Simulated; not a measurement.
# Lattice dynamics of TiO2 (Anatase, I4_1/amd)

How does TiO2 (Anatase, I4_1/amd) vibrate, and is this structure a minimum?

Method: DFT PBEsol, scalar-relativistic, plane waves, PAW.

**Measured values to reproduce.**

For TiO2, anatase (single crystal, quoted from earlier work), “Preparation of hydrogen, fluorine and chlorine doped and co-doped titanium dioxide photocatalysts: a theoretical and experimental approach” (2021, pmc:7952686) quotes earlier work: lattice constant a (a = b, tetragonal cell) 3.782 Å [literature value quoted in the paper's theory part]; lattice constant c (c, tetragonal cell) 9.502 Å [literature value quoted in the paper's theory part].

“Olive Leaves as Biotemplates for Enhanced Solar-Light Harvesting by a Titania-Based Solid” (2020, pmc:7353264) reports for TiO2, anatase, by diffuse reflectance UV-Vis (commercial anatase powder, 20 nm crystallites): band gap (optical gap from modified Kubelka-Munk plot, exponent 1/2 (indirect)) 3.22 eV [commercial anatase powder, 20 nm crystallites; Tauc-type extrapolated optical gap …].

For TiO2, anatase (natural fine-grained interstitial aggregate, Nb-bearing), “Challenges to rutile-based geoscientific tools: low-temperature polymorphic TiO2 transformations and corresponding reactive pathways” (2020, pmc:7198570) gives, by confocal Raman microscopy, 532 nm: Raman mode (B1g, Ti-O antisymmetric bending) 393 cm⁻¹ [natural fine-grained anatase aggregate in rock, with trace elements; band-fitted …]; Raman mode (A1g + B1g, unresolved band) 516 cm⁻¹ [unresolved A1g + B1g band, two modes in one value; natural fine-grained anatase aggregate …].

### Step 1. Starting point

It takes space group I4_1/amd (No. 141, tetragonal). Conventional cell: a = 3.784 Å, b = 3.784 Å, c = 9.515 Å, α = 90.00°, β = 90.00°, γ = 90.00°. Nearest to Ti lie 6 O at 1.93 to 1.98 Å. Nearest to O lie 3 Ti at 1.93 to 1.98 Å. Farther neighbours and most contacts between anions are not listed.

Coordinates:

```cif
data_structure
_symmetry_space_group_name_H-M 'I4_1/amd:1'
_symmetry_Int_Tables_number 141
_cell_length_a 3.7842
_cell_length_b 3.7842
_cell_length_c 9.5146
_cell_angle_alpha 90.000
_cell_angle_beta 90.000
_cell_angle_gamma 90.000
_cell_volume 136.25
loop_
_atom_site_label
_atom_site_type_symbol
_atom_site_symmetry_multiplicity
_atom_site_Wyckoff_symbol
_atom_site_fract_x
_atom_site_fract_y
_atom_site_fract_z
_atom_site_occupancy
Ti1 Ti 4 a 0.00000 0.00000 0.00000 1
O1 O 8 e 0.00000 0.00000 0.20810 1
```

### Step 2. Relaxation

The cell and atoms are relaxed, since residual forces and stress would shift the frequencies.

input.yaml reads:

```yaml
crystal:
  lattice:
    - [-1.8921, 1.8921, 4.7573]
    - [1.8921, -1.8921, 4.7573]
    - [1.8921, 1.8921, -4.7573]
  atoms:
    - { symbol: Ti, position: [0.0, 0.0, 0.0] }
    - { symbol: Ti, position: [0.75, 0.25, 0.5] }
    - { symbol: O, position: [0.2081, 0.2081, 0.0] }
    - { symbol: O, position: [0.9581, 0.4581, 0.5] }
    - { symbol: O, position: [0.5419, 0.0419, 0.5] }
    - { symbol: O, position: [0.7919, 0.7919, 0.0] }
kpoints:
  mp_grid: { grid: [10, 10, 10] }
hamiltonian:
  xc: pbesol
scf:
  occupations: { method: gaussian, width: 0.02 }
output:
  forces: true
  stress: true
  eigenvalues: true
  write_density: true
  write_potential: true
  elf: true
  volumetric_format: npy
relax:
  adjacent_minimum: "off"
  f_tol: 0.005
  max_steps: 80
  cell: { stress_tol: 0.05 }
```

The run is started by

```console
> dft run input.yaml --threads 4 --pin off --max-ram 14336MiB --backend cpu --events-out ev --progress --plain --runs-dir out
```

Numbers of over 12 decimals in the logs are rounded to 6 here.

Output:

```text
Engine: dft, aarch64-unknown-linux-gnu
Pseudopotentials: kind: paw
Pseudopotential: Ti, paw, valence charge 12, recommended cutoff 420 eV (normal), Ti.paw
Pseudopotential: O, paw, valence charge 6, recommended cutoff 420 eV (normal), O.paw
Functional definition: PBEsol
  exchange = pbesol_x
  correlation = pbesol_c
Crystal: 6 atoms, lattice volume = 68.125 Å³
Basis set: ecut = 420 eV, 1315 PW (Γ), exchange–correlation on 80×80×80 points (8 copies of the dense FFT grid, shifted against one another)
Bands: 30, of which v1, the nominal top of the filled ones, is band 24 counted from 1 (23 counted from 0)
Symmetry: 16 space group operations
Space group: I41/amd (ITA 141), of the structure as read, at distance tolerance 4.1e-5 Å
k-points: 102 of 1000
Non-local potential: Ti, projectors of the file, l = 0: 3, l = 1: 2, l = 2: 3, l = 3: 1
Non-local potential: O, projectors of the file, l = 0: 2, l = 1: 2, l = 2: 1
PAW form: soft (Blöchl's): semilocal exchange-correlation on the pseudo side does not see the compensation charge
PAW frozen core: Ti, regenerated for the run's functional, and the local potential with it (the file was generated under x = pbe(κ = 0.804, μ = 0.219515), c = pbe(β = 0.066725))
PAW frozen core: O, regenerated for the run's functional, and the local potential with it (the file was generated under x = pbe(κ = 0.804, μ = 0.219515), c = pbe(β = 0.066725))
PAW one-centre angular grid: Ti, 590 points (default); XC on 64 Gauss nodes
PAW one-centre angular grid: O, 110 points (default); XC on 64 Gauss nodes
Initial density: superposition of atomic densities (neutral atoms: chi_scale 0, normalization atom), corrected by the library's trained network
Initial wavefunctions: pseudopotential atomic-orbital guess
Functional: x = pbesol(κ = 0.804, μ = 0.123457), c = pbesol(β = 0.046)
SCF iter   1: F=—  HF=-7199.762738 eV  |F-HF|=—  |Δ(HF+E_count)|=         —  Δρ=1.61e-2  dr2=1.36e-1  ethr=1.77e-3  ⟨swp⟩=5.6  Hψ=12807  notcnv=0
preconditioner: auto → none  [insulator: Δε(μ)=1.938 eV  Ē_g=9.555 eV  σ=0.020 eV  W_gap=1.00  n_scr=14 (ndim 8)  ℏωp=25.4 eV  f_vac=0.102  D(μ)=0.00/eV (n_scr^D=0)  ε∞_Penn≈8.1]
SCF iter   2: F=—  HF=-7199.767834 eV  |F-HF|=—  |Δ(HF+E_count)|=   5.10e-3  Δρ=1.68e-2  dr2=1.89e-1  ethr=2.84e-4  ⟨swp⟩=2.0  Hψ=5935  notcnv=0  defer=165
SCF iter   3: F=—  HF=-7199.731326 eV  |F-HF|=—  |Δ(HF+E_count)|=   3.65e-2  Δρ=2.22e-3  dr2=1.85e-3  ethr=2.84e-4  ⟨swp⟩=2.0  Hψ=4576  notcnv=0  defer=165
SCF iter   4: F=—  HF=-7199.731291 eV  |F-HF|=—  |Δ(HF+E_count)|=   3.56e-5  Δρ=6.87e-4  dr2=9.41e-5  ethr=3.86e-6  ⟨swp⟩=2.0  Hψ=5495  notcnv=0  defer=165
SCF iter   5: F=—  HF=-7199.731357 eV  |F-HF|=—  |Δ(HF+E_count)|=   6.67e-5  Δρ=1.54e-4  dr2=1.65e-5  ethr=1.96e-7  ⟨swp⟩=2.3  Hψ=4728  notcnv=0  defer=165
SCF iter   6: F=-7199.731354 eV  HF=-7199.731354 eV  |F-HF|=3.42e-8  |Δ(HF+E_count)|=   3.47e-6  Δρ=1.64e-5  dr2=6.65e-8  ethr=2.08e-10  ⟨swp⟩=11.3  Hψ=23180  notcnv=0
SCF 1 converged in 6 iterations: F = -7199.731354 eV  dr2 = 6.65e-8
  greatest PAW one-centre occupation: 0.999 electrons in one spin orbital (limit 2), on the Ti atom at site 1 (counted from 0), in its partial waves of l = 0
relax step   1: F+E_penalty+E_count = -7199.73135394 eV  Δ(F+E_penalty+E_count) = +0.000e0 eV  max|allowed force component| = 9.169e-3 eV/Å  Δτ_max = 0.0000 Å  P = -1.062 GPa  Ω = 68.125 Å³  (6 SCF iters, dr2 threshold 1.00e-7 eV, accepted)
Crystal: 6 atoms, lattice volume = 67.921 Å³
Initial density: handed on by an earlier stage of this run
Initial wavefunctions: those handed on with the density
iter 1 solved again at ethr=5.29e-7 eV; its pass at ethr=3.10e-3 eV (dr2=2.54e-4 eV) is discarded
SCF iter   1: F=—  HF=-7199.733658 eV  |F-HF|=—  |Δ(HF+E_count)|=         —  Δρ=6.41e-4  dr2=2.23e-4  ethr=5.29e-7  ⟨swp⟩=2.0  Hψ=17114  notcnv=0
preconditioner: auto → none  [insulator: Δε(μ)=2.104 eV  Ē_g=9.659 eV  σ=0.020 eV  W_gap=1.00  n_scr=14 (ndim 8)  ℏωp=25.5 eV  f_vac=0.096  D(μ)=0.00/eV (n_scr^D=0)  ε∞_Penn≈8.0]
SCF iter   2: F=—  HF=-7199.733610 eV  |F-HF|=—  |Δ(HF+E_count)|=   4.79e-5  Δρ=5.57e-4  dr2=2.06e-4  ethr=4.65e-7  ⟨swp⟩=2.0  Hψ=4692  notcnv=0
SCF iter   3: F=—  HF=-7199.733578 eV  |F-HF|=—  |Δ(HF+E_count)|=   3.27e-5  Δρ=2.01e-4  dr2=2.52e-5  ethr=4.29e-7  ⟨swp⟩=2.0  Hψ=4279  notcnv=0
SCF iter   4: F=—  HF=-7199.733574 eV  |F-HF|=—  |Δ(HF+E_count)|=   3.25e-6  Δρ=5.80e-5  dr2=1.70e-6  ethr=5.24e-8  ⟨swp⟩=2.1  Hψ=4024  notcnv=0
SCF iter   5: F=-7199.733575 eV  HF=-7199.733575 eV  |F-HF|=2.38e-8  |Δ(HF+E_count)|=   2.62e-7  Δρ=8.93e-6  dr2=2.83e-8  ethr=1.25e-9  ⟨swp⟩=10.0  Hψ=21673  notcnv=0
SCF 2 converged in 5 iterations: F = -7199.733575 eV  dr2 = 2.83e-8
relax step   2: F+E_penalty+E_count = -7199.73357458 eV  Δ(F+E_penalty+E_count) = -2.221e-3 eV  max|allowed force component| = 5.611e-3 eV/Å  Δτ_max = 0.0012 Å  P = -0.325 GPa  Ω = 67.921 Å³  energy of the carried Pulay correction = +9.337e-4 eV  (5 SCF iters, dr2 threshold 6.00e-7 eV, accepted)
Crystal: 6 atoms, lattice volume = 67.817 Å³
iter 1 solved again at ethr=2.27e-7 eV; its pass at ethr=3.10e-3 eV (dr2=1.09e-4 eV) is discarded
SCF iter   1: F=—  HF=-7199.734539 eV  |F-HF|=—  |Δ(HF+E_count)|=         —  Δρ=5.09e-4  dr2=1.15e-4  ethr=2.27e-7  ⟨swp⟩=2.6  Hψ=17573  notcnv=0
preconditioner: auto → none  [insulator: Δε(μ)=2.114 eV  Ē_g=9.673 eV  σ=0.020 eV  W_gap=1.00  n_scr=14 (ndim 8)  ℏωp=25.5 eV  f_vac=0.096  D(μ)=0.00/eV (n_scr^D=0)  ε∞_Penn≈8.0]
SCF iter   2: F=—  HF=-7199.734496 eV  |F-HF|=—  |Δ(HF+E_count)|=   4.31e-5  Δρ=3.61e-4  dr2=8.13e-5  ethr=2.27e-7  ⟨swp⟩=2.0  Hψ=4692  notcnv=0
SCF iter   3: F=—  HF=-7199.734486 eV  |F-HF|=—  |Δ(HF+E_count)|=   9.42e-6  Δρ=2.08e-4  dr2=2.60e-5  ethr=1.69e-7  ⟨swp⟩=2.1  Hψ=4644  notcnv=0
SCF iter   4: F=—  HF=-7199.734483 eV  |F-HF|=—  |Δ(HF+E_count)|=   3.48e-6  Δρ=8.82e-5  dr2=4.21e-6  ethr=5.43e-8  ⟨swp⟩=2.0  Hψ=3489  notcnv=0
SCF iter   5: F=-7199.734482 eV  HF=-7199.734482 eV  |F-HF|=1.10e-7  |Δ(HF+E_count)|=   4.17e-7  Δρ=1.98e-5  dr2=2.04e-7  ethr=1.25e-9  ⟨swp⟩=7.3  Hψ=20364  notcnv=0
SCF 3 converged in 5 iterations: F = -7199.734482 eV  dr2 = 2.04e-7
relax step   3: F+E_penalty+E_count = -7199.73448215 eV  Δ(F+E_penalty+E_count) = -9.076e-4 eV  max|allowed force component| = 5.787e-3 eV/Å  Δτ_max = 0.0017 Å  P = +0.098 GPa  Ω = 67.817 Å³  energy of the carried Pulay correction = +1.408e-3 eV  (5 SCF iters, dr2 threshold 6.00e-7 eV, accepted)
[...]
relax step   4: F+E_penalty+E_count = -7199.73448242 eV  Δ(F+E_penalty+E_count) = -2.750e-7 eV  max|allowed force component| = 9.277e-4 eV/Å  Δτ_max = 0.0011 Å  P = +0.087 GPa  Ω = 67.836 Å³  energy of the carried Pulay correction = +1.324e-3 eV  (4 SCF iters, dr2 threshold 2.25e-7 eV, accepted)
[...]
relax step   5: F+E_penalty+E_count = -7199.73433301 eV  Δ(F+E_penalty+E_count) = +1.494e-4 eV  max|allowed force component| = 3.401e-6 eV/Å  Δτ_max = 0.0008 Å  P = +0.000 GPa  Ω = 67.872 Å³  energy of the carried Pulay correction = +1.156e-3 eV  (4 SCF iters, dr2 threshold 4.79e-8 eV, accepted)
[...]
relax step   6: F+E_penalty+E_count = -7199.73327458 eV  Δ(F+E_penalty+E_count) = +1.058e-3 eV  max|allowed force component| = 1.299e-4 eV/Å  Δτ_max = 0.0000 Å  P = -0.029 GPa  Ω = 67.872 Å³  stress off target by 5.47e-2 GPa  SCF on the basis re-selected at this cell (its energy is not comparable with the rows above)  (6 SCF iters)
[...]
relax step   7: F+E_penalty+E_count = -7199.73328816 eV  Δ(F+E_penalty+E_count) = -1.358e-5 eV  max|allowed force component| = 7.990e-5 eV/Å  Δτ_max = 0.0005 Å  P = +0.000 GPa  Ω = 67.871 Å³  energy of the carried Pulay correction = +5.619e-6 eV  (5 SCF iters, dr2 threshold 7.48e-9 eV, accepted)
iter 1 solved again at ethr=8.36e-9 eV; its pass at ethr=3.10e-3 eV (dr2=4.01e-6 eV) is discarded
SCF iter   1: F=—  HF=-7199.733283 eV  |F-HF|=—  |Δ(HF+E_count)|=         —  Δρ=5.67e-5  dr2=4.58e-8  ethr=8.36e-9  ⟨swp⟩=3.9  Hψ=22223  notcnv=0
SCF iter   2: F=—  HF=-7199.733269 eV  |F-HF|=—  |Δ(HF+E_count)|=   1.45e-5  Δρ=2.83e-5  dr2=1.17e-8  ethr=9.53e-11  ⟨swp⟩=2.0  Hψ=5487  notcnv=0
SCF iter   3: F=—  HF=-7199.733274 eV  |F-HF|=—  |Δ(HF+E_count)|=   5.03e-6  Δρ=3.78e-6  dr2=9.61e-9  ethr=2.44e-11  ⟨swp⟩=2.0  Hψ=4341  notcnv=0
SCF iter   4: F=-7199.733274 eV  HF=-7199.733274 eV  |F-HF|=8.04e-10  |Δ(HF+E_count)|=  5.25e-10  Δρ=4.86e-7  dr2=4.77e-11  ethr=1.00e-12  ⟨swp⟩=5.5  Hψ=16578  notcnv=0
SCF 8 converged in 4 iterations: F = -7199.733274 eV  dr2 = 4.77e-11
relax step   8: F+E_penalty+E_count = -7199.73327373 eV  Δ(F+E_penalty+E_count) = +1.443e-5 eV  max|allowed force component| = 9.391e-5 eV/Å  Δτ_max = 0.0000 Å  P = -0.000 GPa  Ω = 67.871 Å³  stress off target by 6.30e-3 GPa  SCF on the basis re-selected at this cell (its energy is not comparable with the rows above)  (4 SCF iters)
basis re-selected at this cell: Δ(F+E_penalty+E_count) = +1.443e-5 eV, ΔP = -0.000 GPa vs the last step (what re-selecting the basis moved, of the pressure what is left beyond the Pulay correction that the steps carried, after the strain that the cell walked since its last selection, with what the two solves' SCF thresholds leave and, on support functions, any second-order correction that the steps lacked; it is no m [...]
SCF converged after 4 iterations
Free energy (F): -7199.733274 eV
Harris-Foulkes:  -7199.733274 eV  (|F-HF|=8.04e-10)
Internal energy: -7199.733274 eV  (E = F + TS)
E sigma→0 (E₀):  -7199.733274 eV
Fermi energy:    8.308993 eV
--- Per-component energies (eV) ---
  E_band       = -455.546297
  E_kinetic    = 1245.130797
  E_local      = -3561.257591  (includes V_loc(G=0)·N_el)
  E_nonlocal   = 200.327533
  E_hartree    = 1377.666747
  E_xc         = -486.981647
  E_vxc        = -619.857506  (∫ρ·V_xc dr)
  E_paw        = -2649.020422  (= ΣΔE_a)
  E_vpaw       = -475.232942  (= ΣTr[D̂ρ^β])
  E_aug_tail   = 0.009926  (compensation charges beyond the density's cutoff)
  E_ewald      = -3326.028537
  E_core_change = 0.419920  (= ΣΔE_core)
  E_smearing   = -0.000000  (= −TS)
  E_closure    = -0.000000  (closes the sum)
  Σ components = -7199.733274   (vs F -7199.733274, Δ=0.00e0)
--- Forces (eV/Å), atoms counted from 1 ---
  atom   1  Ti    -0.00000000    -0.00000000     0.00000000
  atom   2  Ti    -0.00000000     0.00000000     0.00000000
  atom   3  O     -0.00000000     0.00000000    -0.00009391
  atom   4  O     -0.00000000     0.00000000    -0.00009391
  atom   5  O     -0.00000000    -0.00000000     0.00009391
  atom   6  O     -0.00000000     0.00000000     0.00009391
  max |Σ_I F_I| component: 6.23e-18 eV/Å
--- Stress (GPa, compression-positive) ---
       -0.003163       0.000000       0.000000
        0.000000      -0.003163       0.000000
        0.000000       0.000000       0.006299
  P = ⅓ Tr σ = -0.0000 GPa (-0.000 kbar)
--- Band table (eV; the first three rows and the last of 102) ---
  k-point 0: bands = [... 20 lower, 6.4882, 6.4882, 6.7876, 6.7876, 9.3698, 10.1213, 11.3214, 11.3214, ... 2 higher]
  k-point 1: bands = [... 20 lower, 6.2780, 6.2959, 6.5101, 6.9189, 9.8119, 10.1848, 10.8963, 11.1297, ... 2 higher]
  k-point 2: bands = [... 20 lower, 5.6711, 6.0991, 6.6527, 7.0206, 10.2254, 10.4537, 10.6148, 10.9360, ... 2 higher]
  k-point 101: bands = [... 20 lower, 5.9932, 5.9932, 7.1495, 7.1495, 9.7319, 9.7319, 11.0795, 11.0795, ... 2 higher]
--- Relaxed structure (6 steps of the walk, 6 accepted, 2 SCFs on fresh bases) ---
  F+E_penalty+E_count = -7199.73327373 eV   max|allowed force component| = 9.391e-5 eV/Å   (the final SCF, on the basis selected at the relaxed cell)
  cell:  # Å, volume = 67.8711 Å³
    - [-1.884892, 1.884892, 4.775866]
    - [1.884892, -1.884892, 4.775866]
    - [1.884892, 1.884892, -4.775866]
  atoms:
    - { symbol: Ti, position: [0, 0, 0] }
    - { symbol: Ti, position: [0.75, 0.250000, 0.5] }
    - { symbol: O, position: [0.207528, 0.207528, 0] }
    - { symbol: O, position: [0.957528, 0.457528, 0.500000] }
    - { symbol: O, position: [0.542472, 0.042472, 0.500000] }
    - { symbol: O, position: [0.792472, 0.792472, 0] }
```

It took 23 s on 4 threads of Arm Neoverse V2, shared host; peak memory 0.52 GiB.

The steps of the relaxation:

| step | energy less that of the first step (eV) | largest force component (eV/Å) | pressure (GPa) | volume (Å³) |
| --- | --- | --- | --- | --- |
| 1 | 0.0000 | 0.0092 | -1.06 | 68.13 |
| 2 | -0.0022 | 0.0056 | -0.32 | 67.92 |
| 3 | -0.0031 | 0.0058 | 0.10 | 67.82 |
| 4 | -0.0031 | 0.0009 | 0.09 | 67.84 |
| 5 | -0.0030 | 0.0000 | 0.00 | 67.87 |
| 6* | -0.0019 | 0.0001 | -0.03 | 67.87 |
| 7 | -0.0019 | 0.0001 | 0.00 | 67.87 |
| 8* | -0.0019 | 0.0001 | 0.00 | 67.87 |

Relaxation steps marked * repeat the geometry before them on a plane-wave basis chosen anew for their cell, so energy and pressure can jump there.

Forces are held to the 16 operations that the run works with; a distortion that breaks them can't arise in this run.

| conventional cell, symmetrised | before | after | change |
| --- | --- | --- | --- |
| a (Å) | 3.784 | 3.770 | -0.4 % |
| b (Å) | 3.784 | 3.770 | -0.4 % |
| c (Å) | 9.515 | 9.552 | +0.4 % |
| volume (Å³/atom) | 11.35 | 11.31 | -0.4 % |

Numbers from this step:

- pressure: -9.19e-6 GPa
- gap on the k-mesh: 2.122 eV
- volume per atom: 11.31 Å³
- direct gap on mesh: 2.443 eV

Electrostatic potential energy in the ac plane of the conventional cell at fractional y = 0.000, with atoms of Ti and O within 0.2 Å of it. With pseudopotentials it is smooth inside the atoms' cores, unlike the true potential.

Ten even steps from '_' (-37 eV) to '@' (15 eV), each cell a mean:
```
....::++**::______==##==::..
----++####--____..++%%**==--
####%%%%%%##**++**%%%%%%%%##
::==##%%%%##**++**##%%%%**--
____==##++--::..::==**##::__
__::++##--....__..::++##--..
**##%%##==::......::++%%%%##
@@@@@@%%**==------++##%%@@@@
@@@@@@@@%%%%######%%@@@@@@@@
@@@@@@@@@@**--::==##@@@@@@@@
@@@@@@@@%%::____..==@@@@@@@@
@@@@@@@@%%==..__::**@@@@@@@@
@@@@@@@@@@%%##**##@@@@@@@@@@
@@@@@@@@@@@@@@@@@@@@@@@@@@@@
@@@@@@@@@@@@@@@@@@@@@@@@@@@@
@@@@@@@@@@@@@@@@@@@@@@@@@@@@
@@@@@@@@@@@@@@@@@@@@@@@@@@@@
--++%%@@@@@@@@@@@@@@@@@@##==
__..++@@@@@@@@@@@@@@@@%%--__
__..++@@@@@@@@@@@@@@@@%%==..
++**%%@@@@@@@@@@@@@@@@@@##**
++**##%%@@@@@@@@@@@@%%%%##**
..::==**%%@@@@@@@@@@%%++--::
__..::++##**==--++####--....
```
Columns run along a (3.8 Å; values clipped at the 3rd and 97th percentile), rows up along c (9.6 Å), edges of the conventional cell, whose origin can differ from the input's. Atoms in or near the plane, at fractional coordinates: Ti at (0.00, 0.00), Ti at (0.50, 0.75), O at (0.00, 0.21), O at (0.50, 0.96), O at (0.50, 0.54), O at (0.00, 0.79).

Valence density in the ac plane of the conventional cell at fractional y = 0.000, with atoms of Ti and O within 0.2 Å of it. It is the smooth field of the valence electrons, not physical close to the nuclei.

Values in units of 1e0 e/Å³, 24 rows by 14 columns, each cell a mean:
```
8.2 6.1 2.7 0.8 1.2 3.1 6.0 6.9 4.9 2.1 0.8 1.3 4.0 7.3
2.7 1.7 0.7 0.5 0.9 2.5 4.9 5.7 3.9 1.7 0.6 0.5 1.1 2.2
0.9 0.6 0.4 0.3 0.4 0.8 1.5 1.7 1.2 0.6 0.3 0.3 0.5 0.7
3.2 2.1 1.0 0.4 0.3 0.5 0.8 1.0 0.7 0.4 0.3 0.6 1.4 2.7
6.9 4.9 2.1 0.8 0.7 2.1 4.2 4.9 3.3 1.3 0.6 1.1 3.1 6.0
5.5 3.8 1.7 0.8 1.7 5.1 8.7 9.5 7.5 3.5 1.0 1.0 2.5 4.7
1.5 1.1 0.6 0.4 1.2 4.1 7.5 8.4 6.3 2.7 0.6 0.5 0.8 1.3
0.2 0.2 0.2 0.2 0.3 1.0 2.1 2.6 1.7 0.7 0.2 0.1 0.2 0.2
0.0 0.1 0.1 0.1 0.2 0.5 0.7 0.8 0.6 0.4 0.2 0.1 0.1 0.0
0.0 0.0 0.1 0.2 0.5 1.3 2.6 3.1 2.1 0.9 0.3 0.1 0.0 0.0
0.0 0.0 0.1 0.3 0.9 3.0 6.0 6.9 4.8 1.9 0.5 0.2 0.1 0.0
0.0 0.0 0.1 0.2 0.7 2.3 4.8 5.6 3.8 1.5 0.4 0.1 0.0 0.0
0.0 0.0 0.0 0.1 0.3 0.6 1.1 1.3 0.9 0.5 0.2 0.1 0.0 0.0
0.0 0.0 0.0 0.0 0.1 0.1 0.2 0.2 0.2 0.1 0.1 0.0 0.0 0.0
0.0 0.0 0.0 0.0 0.0 0.0 0.0 0.0 0.0 0.0 0.0 0.0 0.0 0.0
0.1 0.1 0.1 0.0 0.0 0.0 0.0 0.0 0.0 0.0 0.0 0.0 0.1 0.1
0.5 0.3 0.2 0.1 0.0 0.0 0.0 0.0 0.0 0.0 0.1 0.1 0.3 0.4
2.9 1.9 0.8 0.3 0.1 0.0 0.0 0.0 0.0 0.1 0.2 0.5 1.2 2.4
6.8 4.7 1.9 0.5 0.1 0.1 0.0 0.0 0.0 0.1 0.2 0.9 2.9 5.9
5.7 3.9 1.6 0.4 0.1 0.1 0.0 0.0 0.0 0.1 0.2 0.8 2.4 4.8
1.7 1.2 0.6 0.2 0.1 0.0 0.0 0.0 0.0 0.1 0.1 0.4 0.8 1.5
1.0 0.7 0.3 0.2 0.1 0.1 0.1 0.1 0.1 0.1 0.1 0.2 0.5 0.8
5.0 3.5 1.4 0.3 0.2 0.3 0.4 0.5 0.4 0.3 0.2 0.6 2.1 4.3
9.5 7.5 3.5 0.8 0.7 1.3 2.4 2.8 1.9 1.0 0.6 1.6 5.1 8.7
```
Columns run along a (3.8 Å), rows up along c (9.6 Å), edges of the conventional cell, whose origin can differ from the input's. Atoms in or near the plane, at fractional coordinates: Ti at (0.00, 0.00), Ti at (0.50, 0.75), O at (0.00, 0.21), O at (0.50, 0.96), O at (0.50, 0.54), O at (0.00, 0.79).

(Part 1 of 2 ends here.)

[Logs are printed without paths, hosts, clocks, repeated set-up lines and the standing remarks that a program may print on its own settings, such as how far it seeks lower states.]

[Hosts, paths, dates, database ids (printed as entryN), source tags and the programs' standing remarks are cut or masked in the printed files.]
